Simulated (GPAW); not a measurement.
# How CdSe absorbs and reflects light

Aim: the dielectric function of CdSe, and the optical constants that follow from it.

Program: GPAW 26.7.0. Level of theory: DFT, LDA, plane-wave PAW (GPAW data sets), scalar-relativistic, RPA, optical limit. Results are calculated unless marked as measured.

### 1. Starting point

The structure is cubic, space group F-43m (No. 216). Conventional cell: a = 6.141 Å, b = 6.141 Å, c = 6.141 Å, α = 90.00°, β = 90.00°, γ = 90.00°. Nearest to Cd lie 4 Se at 2.66 Å. Se has 4 Cd at 2.66 Å nearest. Farther neighbours and most contacts between anions are not listed.

### 2. Ground state

The self-consistent density comes first; it also tells whether there is a gap, which decides the occupations and the need for a Drude term.

This step: DFT, LDA, plane-wave PAW (GPAW data sets), scalar-relativistic, ground state (GPAW 26.7.0).

Contents of gs.py:

```python
from ase import Atoms
from ase.dft.bandgap import bandgap
from gpaw import GPAW, PW, FermiDirac

atoms = Atoms(['Cd', 'Se'],
              cell=[[0.00000000, 3.07027120, 3.07027120],
                    [3.07027120, 0.00000000, 3.07027120],
                    [3.07027120, 3.07027120, 0.00000000]],
              scaled_positions=[[0.00000000, 0.00000000, 0.00000000],
                                [0.25000000, 0.25000000, 0.25000000]],
              pbc=[True, True, True])
atoms.calc = GPAW(mode=PW(500), xc='LDA', kpts={'size': (6, 6, 6), 'gamma': True},
                  occupations=FermiDirac(0.05), maxiter=150, txt='gs.txt')
print('energy (eV)', atoms.get_potential_energy())
print('Fermi level (eV)', atoms.calc.get_fermi_level())
print('valence electrons', atoms.calc.get_number_of_electrons())
print('gap (eV)', bandgap(atoms.calc, output=None)[0])
print('direct gap (eV)', bandgap(atoms.calc, direct=True, output=None)[0])
atoms.calc.write('gs.gpw')
```

Started as:

```sh
OMP_NUM_THREADS=1 python gs.py
```

Numbers of over 12 decimals in the logs are rounded to 6 here.

The log of the run:

```text
__  _  _
 | _ |_)|_||  |
 |__||  | ||/\| - 26.7.0

Versions:
  Python: 3.12.14
  ASE:    3.29.0
  Numpy:  2.5.5
  Scipy:  1.18.1
  Libxc:  7.0.0

Input parameters:
  mode=PW(ecut=500.0),
  kpts=MonkhorstPack(size=(6, 6, 6), gamma=True),
  maxiter=150,
  occupations=Occupations(name='fermi-dirac', width=0.05, fixmagmom=False),
  xc=XC(name='LDA')

Diagonalizing LCAO Hamiltonian
Converting LCAO to pw mode

            Se

       Cd

Atoms  # Å, Bohr magnetons
|   | symbol |        x |        y |        z |    initial magnetic moments |
| 0 |     Cd | 0.000000 | 0.000000 | 0.000000 | ( 0.0000,  0.0000,  0.0000) |
| 1 |     Se | 1.535136 | 1.535136 | 1.535136 | ( 0.0000,  0.0000,  0.0000) |

Unit cell  # Å
| periodic |        x |        y |        z |  lengths |    angles |
|      yes | 0.000000 | 3.070271 | 3.070271 | 4.342019 | 60.000000 |
|      yes | 3.070271 | 0.000000 | 3.070271 | 4.342019 | 60.000000 |
|      yes | 3.070271 | 3.070271 | 0.000000 | 4.342019 | 60.000000 |

Number of symmetries: 24
Symmetry operations  # r_c * U_cc + t_c -> r_c
|    | kind |            matrix            |
|  0 |  E   |  1, 0, 0,  0, 1, 0,  0, 0, 1 |
|  1 |  σ   |  1, 0, 0,  0, 0, 1,  0, 1, 0 |
|  2 |  σ   |  1, 0,-1,  0, 1,-1,  0, 0,-1 |
|  3 |  C3  |  1, 0,-1,  0, 0,-1,  0, 1,-1 |
|  4 |  C3  |  1,-1, 0,  0,-1, 1,  0,-1, 0 |
|  5 |  σ   |  1,-1, 0,  0,-1, 0,  0,-1, 1 |
|  6 |  σ   |  0, 1, 0,  1, 0, 0,  0, 0, 1 |
|  7 |  C3  |  0, 1, 0,  0, 0, 1,  1, 0, 0 |
|  8 |  C2  |  0, 1,-1,  1, 0,-1,  0, 0,-1 |
|  9 |  S4  |  0, 1,-1,  0, 0,-1,  1, 0,-1 |
| 10 |  C3  |  0, 0, 1,  1, 0, 0,  0, 1, 0 |
| 11 |  σ   |  0, 0, 1,  0, 1, 0,  1, 0, 0 |
| 12 |  S4  |  0, 0,-1,  1, 0,-1,  0, 1,-1 |
| 13 |  C3  |  0, 0,-1,  0, 1,-1,  1, 0,-1 |
| 14 |  S4  |  0,-1, 1,  1,-1, 0,  0,-1, 0 |
| 15 |  C2  |  0,-1, 1,  0,-1, 0,  1,-1, 0 |
| 16 |  C3  |  0,-1, 0,  1,-1, 0,  0,-1, 1 |
| 17 |  S4  |  0,-1, 0,  0,-1, 1,  1,-1, 0 |
| 18 |  S4  | -1, 1, 0, -1, 0, 1, -1, 0, 0 |
| 19 |  C3  | -1, 1, 0, -1, 0, 0, -1, 0, 1 |
| 20 |  C3  | -1, 0, 1, -1, 1, 0, -1, 0, 0 |
| 21 |  S4  | -1, 0, 1, -1, 0, 0, -1, 1, 0 |
| 22 |  σ   | -1, 0, 0, -1, 1, 0, -1, 0, 1 |
| 23 |  C2  | -1, 0, 0, -1, 0, 1, -1, 1, 0 |

BZ-sampling:
  Number of BZ points: 216
  Number of IBZ points: 16

  Monkhorst-Pack size: [6, 6, 6]
  Monkhorst-Pack shift: [0.083333, 0.083333, 0.083333]

K-points  # in reciprocal-cell coordinates
|     |                                coordinates |     weight |
|   0 | (  0.00000000,   0.00000000,   0.00000000) | 0.00462963 |
|   1 | (  0.16666667,   0.16666667,   0.00000000) | 0.02777778 |
|   2 | (  0.16666667,   0.16666667,   0.16666667) | 0.03703704 |
|   3 | (  0.33333333,   0.16666667,   0.16666667) | 0.05555556 |
|   4 | (  0.33333333,   0.33333333,  -0.33333333) | 0.05555556 |
|   5 | (  0.33333333,   0.33333333,   0.00000000) | 0.02777778 |
|   6 | (  0.33333333,   0.33333333,   0.16666667) | 0.11111111 |
|   7 | (  0.33333333,   0.33333333,   0.33333333) | 0.03703704 |
|   8 | (  0.50000000,   0.33333333,  -0.33333333) | 0.11111111 |
|   9 | (  0.50000000,   0.33333333,  -0.16666667) | 0.05555556 |
| ... |                                            |            |
|  15 | (  0.50000000,   0.50000000,   0.50000000) | 0.01851852 |

Plane wave coefficients: 1484
Cutoff: 500.0 eV

Spin-components: 1 (collinear spins)
Bands:           13
Projectors:      11
Spin-degeneracy: 2
Datatype:        complex128

Parallelization:
  kpt:    1
  domain: 1
  band:   1

Density:
  Valence electrons: 18.0
  Components: 1
  Grid points: [24 24 24]
  Charge: 0.0  # |e|

Potential:
  Grid points: [24 24 24]

species:
  Cd:
    name:    Cadmium
    id:
    Z:       48.0
    valence: 12
    core:    36
    charge:  0.0  # [|e|]
    compensation charges:
      type: gauss
      rc: 0.38  # [Å]
      lmax: 2
    cutoffs:
      filter: 2.12  # [Å]
      core: 2.62  # [Å]
    projectors
    | kind |    occ | energy [eV] | rcut [Å] |
    |   5s |  2.000 |      -5.950 |    1.191 |
    |   5p |  0.000 |      -1.328 |    1.228 |
    |   4d | 10.000 |     -11.904 |    1.164 |
    |    s |        |      21.261 |    1.191 |
    |    p |        |      25.883 |    1.228 |
    |    d |        |      15.307 |    1.164 |

    Using partial waves for Cd as LCAO basis

  Se:
    name:    Selenium
    id:
    Z:       34.0
    valence: 6
    core:    28
    charge:  0.0  # [|e|]
    compensation charges:
      type: gauss
      rc: 0.27  # [Å]
      lmax: 2
    cutoffs:
      filter: 1.77  # [Å]
      core: 2.67  # [Å]
    projectors
    | kind |    occ | energy [eV] | rcut [Å] |
    |   4s |  2.000 |     -17.472 |    0.847 |
    |   4p |  4.000 |      -6.656 |    1.005 |
    |    s |        |       9.739 |    0.847 |
    |    p |        |      20.555 |    1.005 |
    |    d |        |       0.000 |    0.847 |

    Using partial waves for Se as LCAO basis

Reference energy: -218053.140292  # eV

eigensolver:
  PPCG
  Converge bands: occupied
  niter=2

density mixing:
  MSR1-Mixer
  Pratt-step length: 0.05
  Maximum mixing coefficient: 0.75
  Old densities: 10
  SVD Regularization: 0.005
  Good broyden scale: 1.0
  Trust region scale: 1.0
  Backstep threshold: 4.0
  History deletion threshold: 6.0
  Fourier metric: weight=20.0, sigma=0.015

occupation numbers:
  Fermi-Dirac:
    width: 0.0500  # eV

poisson solver:
  ecut: 4000.0  # eV

xc functional:
  name: None

convergence criteria:
- Maximum [total energy] change in last 3 cyles: 0.0005 eV / valence electron
- Maximum integral of absolute [dens]ity change: 0.0001 electrons / valence electron
- Maximum integral of absolute [eigenst]ate change: 4e-08 eV^2 / valence electron
maximum number of iterations: 150

SCF iterations
|iter     |      energy | eigst |  dens |
|iter:   1||   -7.268443 | -0.58 |       |
|iter:   2||   -7.194188 | -2.51 | -1.20 |
|iter:   3||   -6.924954 | -1.38 | -1.24 |
|iter:   4||   -6.918849 | -3.28 | -1.78 |
|iter:   5||   -6.917572c| -3.60 | -2.25 |
|iter:   6||   -6.917562c| -5.09 | -2.94 |
|iter:   7||   -6.917563c| -6.43 | -3.56 |
|iter:   8||   -6.917563c| -7.28 | -4.67c|
|iter:   9||   -6.917563c| -7.72c| -5.21c|

Converged in 9 steps
SCF loop duration: 4.319 s (0.480 s/step)
Energy contributions relative to reference atoms: (reference = -218053.140292)

Energy contributions:
  Kinetic:          13.458265
  Coulomb:         -12.457454
  Zero:              0.044880
  External:          0.000000
  Xc:               -7.963045
  Entropy:          -0.000420
  Spinorbit:         0.000000
  ----------------------------
  Free energy:      -6.917773
  Extrapolated:     -6.917563

dipole moment: (-23.587708, -23.587708, -23.587708)  # |e|*Ang

Fermi level: 3.189
Eigenvalues  # (at kpt = [0.000, 0.000, 0.000])
| band index |      eig [eV] | occ [0-2] |
|          0 |        -9.499 |     2.000 |
|          1 |        -4.778 |     2.000 |
|          2 |        -4.778 |     2.000 |
|          3 |        -4.778 |     2.000 |
|          4 |        -4.424 |     2.000 |
|          5 |        -4.424 |     2.000 |
|          6 |         3.024 |     1.930 |
|          7 |         3.024 |     1.930 |
|          8 |         3.024 |     1.930 |
|          9 |         3.291 |     0.232 |
|         10 |         8.798 |     0.000 |
|         11 |         8.798 |     0.000 |
|         12 |         8.798 |     0.000 |

Gap: 0.267 eV
Transition (v -> c):
  (s=0, k=0, n=8, [0.00, 0.00, 0.00]) -> (s=0, k=0, n=9, [0.00, 0.00, 0.00])
No difference between direct/indirect transitions

--- standard output ---
energy (eV) -6.917563
Fermi level (eV) 3.189118
valence electrons 18.0
gap (eV) 0.266928
direct gap (eV) 0.266928
```

Run time: 5.5 s. Hardware: 1 thread of Arm Neoverse V2, shared host; peak memory 0.14 GiB.

Read-outs, printed or worked out from the files:

| Quantity | Value |
| --- | --- |
| energy | -6.918 eV |
| Fermi energy | 3.189 eV |
| gap on the k-mesh | 0.2669 eV |
| direct gap on the mesh | 0.2669 eV |
| electrons | 18 |

There is a gap, 0.27 eV on this mesh (points off the mesh can give less), so no carriers' term is needed.

### 3. Dielectric function, RPA

Transitions between filled and empty bands, summed over the zone, give the optical response, so mesh, band count and broadening shape it.

The induced potential is part of this response.

This step: DFT, LDA, plane-wave PAW (GPAW data sets), scalar-relativistic, RPA, optical limit (GPAW 26.7.0).

Contents of df.py:

```python
from gpaw.response.df import DielectricFunction

df = DielectricFunction('full.gpw', frequencies={'type': 'nonlinear', 'domega0': 0.03, 'omega2': 8},
                        ecut=30,
                        eta=0.2,
                        nbands=38,
                        txt='df.txt')
for direction in ['x']:
    df.get_dielectric_function(xc='RPA', direction=direction, filename=f'df_{direction}.csv')
```

Started as:

```sh
OMP_NUM_THREADS=1 python df.py
```

The log of the run:

```text
Using integrator: PointIntegrator
NonLinearFrequencyDescriptor(from 0.000 to 47.253 eV, 458 points)
Nonperiodic BCs:  [False False False]
Using integrator: PointIntegrator
NonLinearFrequencyDescriptor(from 0.000 to 47.253 eV, 458 points)
Nonperiodic BCs:  [False False False]

Calculating chi0 body with:
    Ground state adapter containing:
    Number of spins: 1
    Number of kpoints: 4096
    Number of irreducible kpoints: 145
    Number of completely occupied states: 9
    Number of partially occupied states: 9

    Linear response parametrization:
    q_c: [0.0, 0.0, 0.0]
    Number of frequency points: 458
    Planewave cutoff: 30.0
    Number of bands: 38
    Number of planewaves: 15
    Broadening (eta): 0.2

Integrating chi0 body.

Symmetries of q_c:
    Direct symmetries (Uq -> q): 24
    Indirect symmetries (TUq -> q): 24
In total 48 allowed symmetries.

145 groups of equivalent kpoints. 96.4599609375% reduction.

Integral kind: spectral function

Calculating chi0 optical extensions with:
    Ground state adapter containing:
    Number of spins: 1
    Number of kpoints: 4096
    Number of irreducible kpoints: 145
    Number of completely occupied states: 9
    Number of partially occupied states: 9

    Linear response parametrization:
    Number of frequency points: 458
    Planewave cutoff: 30.0
    Number of bands: 38
    Number of planewaves: 15
    Broadening (eta): 0.2
Integrating chi0 head and wings.

Symmetries of q_c:
    Direct symmetries (Uq -> q): 24
    Indirect symmetries (TUq -> q): 24
In total 48 allowed symmetries.

145 groups of equivalent kpoints. 96.4599609375% reduction.

Integral kind: spectral function wings
```

It took 21 s on 1 thread; peak memory 0.25 GiB.

Read-outs, printed or worked out from the files:

| Property | Result |
| --- | --- |
| electronic dielectric constant ε∞, mean over x, y and z (by symmetry where fewer were run) | 11.90 |

Some rows of df_x.csv (energy; Re and Im without local fields; Re and Im with them):

```text
0.000000, 12.548464, 0.000000, 11.897973, 0.000000
0.555532, 8.496964, 1.824273, 7.812428, 1.836764
1.143969, 8.203143, 2.154576, 7.469913, 2.172928
1.768324, 8.103380, 2.652931, 7.275094, 2.653094
2.431988, 8.607599, 3.969282, 7.630094, 3.891593
3.138794, 6.243296, 6.568468, 5.155337, 6.282753
3.893091, 5.199185, 5.465278, 3.910629, 4.948851
4.699832, 6.003124, 7.535508, 4.453487, 5.992117
5.564682, 0.903504, 7.203349, 0.763277, 5.549176
6.494155, 0.982734, 7.015883, 1.344455, 4.680678
7.495775, -2.362460, 4.991015, -0.750853, 4.439815
8.578281, -1.799372, 2.187720, -1.278421, 2.275074
9.751884, -0.851082, 1.601928, -0.479948, 1.522539
11.028587, -0.589141, 1.251892, -0.233241, 1.210256
12.422601, -0.120779, 0.781252, 0.052733, 0.769442
13.950874, 0.041811, 0.912122, 0.291176, 0.831306
15.633783, 0.161314, 0.588579, 0.374620, 0.528946
17.496047, 0.232796, 0.393495, 0.449818, 0.476108
19.567954, 0.485892, 0.399661, 0.650368, 0.439296
```

The Im ε, E ∥ x has structure finer than the step of the table below, so its rows give means over 0.5 eV, whole bins alone (the curve runs from 0 to 19.9 eV). Peaks (eV: height): 0.27: 3.61, 3.06: 6.35, 5.12: 7.03, 6.66: 4.99.

Sum at mesh points, not converged in k; values under the direct gap are tails of Lorentzian lines. The Im ε, E ∥ x by photon energy; means over each step:

```tsv
photon energy (eV)	Im ε, E ∥ x
0.5	2.44
1.0	2.31
1.5	2.63
2.0	3.12
2.5	4.25
3.0	6.02
3.5	5.52
4.0	4.98
4.5	5.12
5.0	6.77
5.5	5.86
6.0	4.52
6.5	4.63
7.0	4.85
7.5	4.51
8.0	3.42
8.5	2.43
9.0	1.80
9.5	1.52
10.0	1.38
10.5	1.33
11.0	1.22
11.5	1.04
12.0	0.858
12.5	0.773
13.0	0.737
13.5	0.736
14.0	0.818
14.5	0.710
15.0	0.589
15.5	0.523
16.0	0.504
16.5	0.502
17.0	0.523
17.5	0.471
18.0	0.401
18.5	0.389
19.0	0.415
19.5	0.440
```

Sum at mesh points, not converged in k. Table of reflectivity at normal incidence, E ∥ x by photon energy; read off at these points:

```tsv
photon energy (eV)	reflectivity at normal incidence, E ∥ x (%)
0.0	30.3
1.0	22.7
2.0	24.2
3.0	28.3
4.0	23.7
5.0	29.9
5.2	31.6
6.0	26.6
7.0	28.8
8.0	38.7
9.0	35.6
10.0	26.2
11.0	22.4
12.0	19.2
13.0	12.7
14.0	10.5
14.4	12.1
15.0	10.3
16.0	6.42
17.0	5.49
18.0	4.11
19.0	2.72
```

Sum at mesh points, not converged in k; values under the direct gap are tails of Lorentzian lines. Table of loss function −Im 1/ε at q → 0, E ∥ x by energy loss; read off at these points:

```tsv
energy loss (eV)	loss function −Im 1/ε at q → 0, E ∥ x
0.00	0
0.50	0.0322
1.00	0.0381
1.50	0.0442
2.00	0.0474
2.50	0.0555
3.00	0.0820
3.50	0.116
4.00	0.124
4.50	0.115
5.00	0.121
5.50	0.171
6.00	0.223
6.50	0.197
7.00	0.207
7.50	0.219
8.00	0.245
8.50	0.317
9.00	0.422
9.50	0.603
10.00	0.671
10.50	0.720
11.00	0.789
11.50	0.917
12.00	1.18
12.50	1.29
13.00	1.28
13.17	1.30
13.50	1.14
14.00	1.08
14.50	1.32
15.00	1.43
15.15	1.46
15.50	1.30
16.00	1.22
16.50	1.05
17.00	1.08
17.50	1.11
18.00	0.973
18.50	0.814
19.00	0.742
19.50	0.720
```

The Im ε, E ∥ x has structure finer than the step of the table below, so its rows give means over 0.5 eV, whole bins alone (the curve runs from 0 to 19.9 eV). Peaks (eV: height): without local fields 0.27: 3.59, 3.10: 6.62, 5.12: 9.13, 6.60: 7.16; with local fields 0.27: 3.61, 3.06: 6.35, 5.12: 7.03, 6.66: 4.99.

Sum at mesh points, not converged in k; values under the direct gap are tails of Lorentzian lines. Table of Im ε, E ∥ x by photon energy; means over each step:

```tsv
photon energy (eV)	without local fields	with local fields
0.5	2.42	2.44
1.0	2.28	2.31
1.5	2.61	2.63
2.0	3.13	3.12
2.5	4.35	4.25
3.0	6.26	6.02
3.5	5.90	5.52
4.0	5.57	4.98
4.5	6.22	5.12
5.0	8.73	6.77
5.5	7.60	5.86
6.0	6.08	4.52
6.5	6.75	4.63
7.0	6.47	4.85
7.5	5.07	4.51
8.0	3.31	3.42
8.5	2.35	2.43
9.0	1.81	1.80
9.5	1.63	1.52
10.0	1.48	1.38
10.5	1.45	1.33
11.0	1.27	1.22
11.5	1.03	1.04
12.0	0.843	0.858
12.5	0.791	0.773
13.0	0.784	0.737
13.5	0.832	0.736
14.0	0.887	0.818
14.5	0.724	0.710
15.0	0.619	0.589
15.5	0.581	0.523
16.0	0.520	0.504
16.5	0.535	0.502
17.0	0.520	0.523
17.5	0.397	0.471
18.0	0.336	0.401
18.5	0.367	0.389
19.0	0.387	0.415
19.5	0.398	0.440
```

At chosen wavelengths:

```tsv
wavelength (nm)	n	k	R (%)	1/α
1550	2.85	0.423	24.1	291 nm
633	2.81	0.541	24.1	93 nm
405	2.66	1.191	28.2	27 nm
365	2.41	1.187	26.1	24 nm
308	2.26	1.106	23.8	22 nm
248	2.31	1.491	29.9	13 nm
193	1.74	1.281	23.9	12 nm
```

Below the direct gap, k and the depth come from the tails of the Lorentzian lines, not from transitions.

Rows near the edge hang on the gap, which this functional as a rule makes too small, and phonon-assisted absorption is left out.

### 4. What came out

```
electronic dielectric constant ε∞, mean over x, y and z (by symmetry where fewer were run) (RPA) : 11.9
```

What this shows: At this level (LDA, RPA) CdSe has ε∞ = 11.9 and n = 2.85 at 1550 nm. On the mesh the gap is 0.27 eV and the least direct gap 0.27 eV. Local fields change the static value along x from 12.55 to 11.90 (-5 %). Excitons and phonon-assisted transitions are missing; LDA gaps are as a rule too small, which pulls the onset down and ε∞ up. The gap is small and seen on the mesh alone; bands may touch between the points, and no carriers' term was added. In this version of GPAW the matrix elements of the optical limit are incomplete, which can lower ε − 1 by up to a tenth where first-row anions or d states rule, and shift it by more in d metals. The sum runs over mesh points 0.11 Å⁻¹ apart with no interpolation, so peaks are partly noise of the mesh; over so small a direct gap single mesh points weigh heavily, so ε∞, n and their changes from run to run can be far off.

[Machine, clock and banner lines and Python warnings are left out of the logs.]

[Logs are printed without paths, hosts, clocks, repeated set-up lines and the standing remarks that a program may print on its own settings, such as how far it seeks lower states.]

[Hosts, paths, dates, database ids (printed as entryN), source tags and the programs' standing remarks are cut or masked in the printed files.]
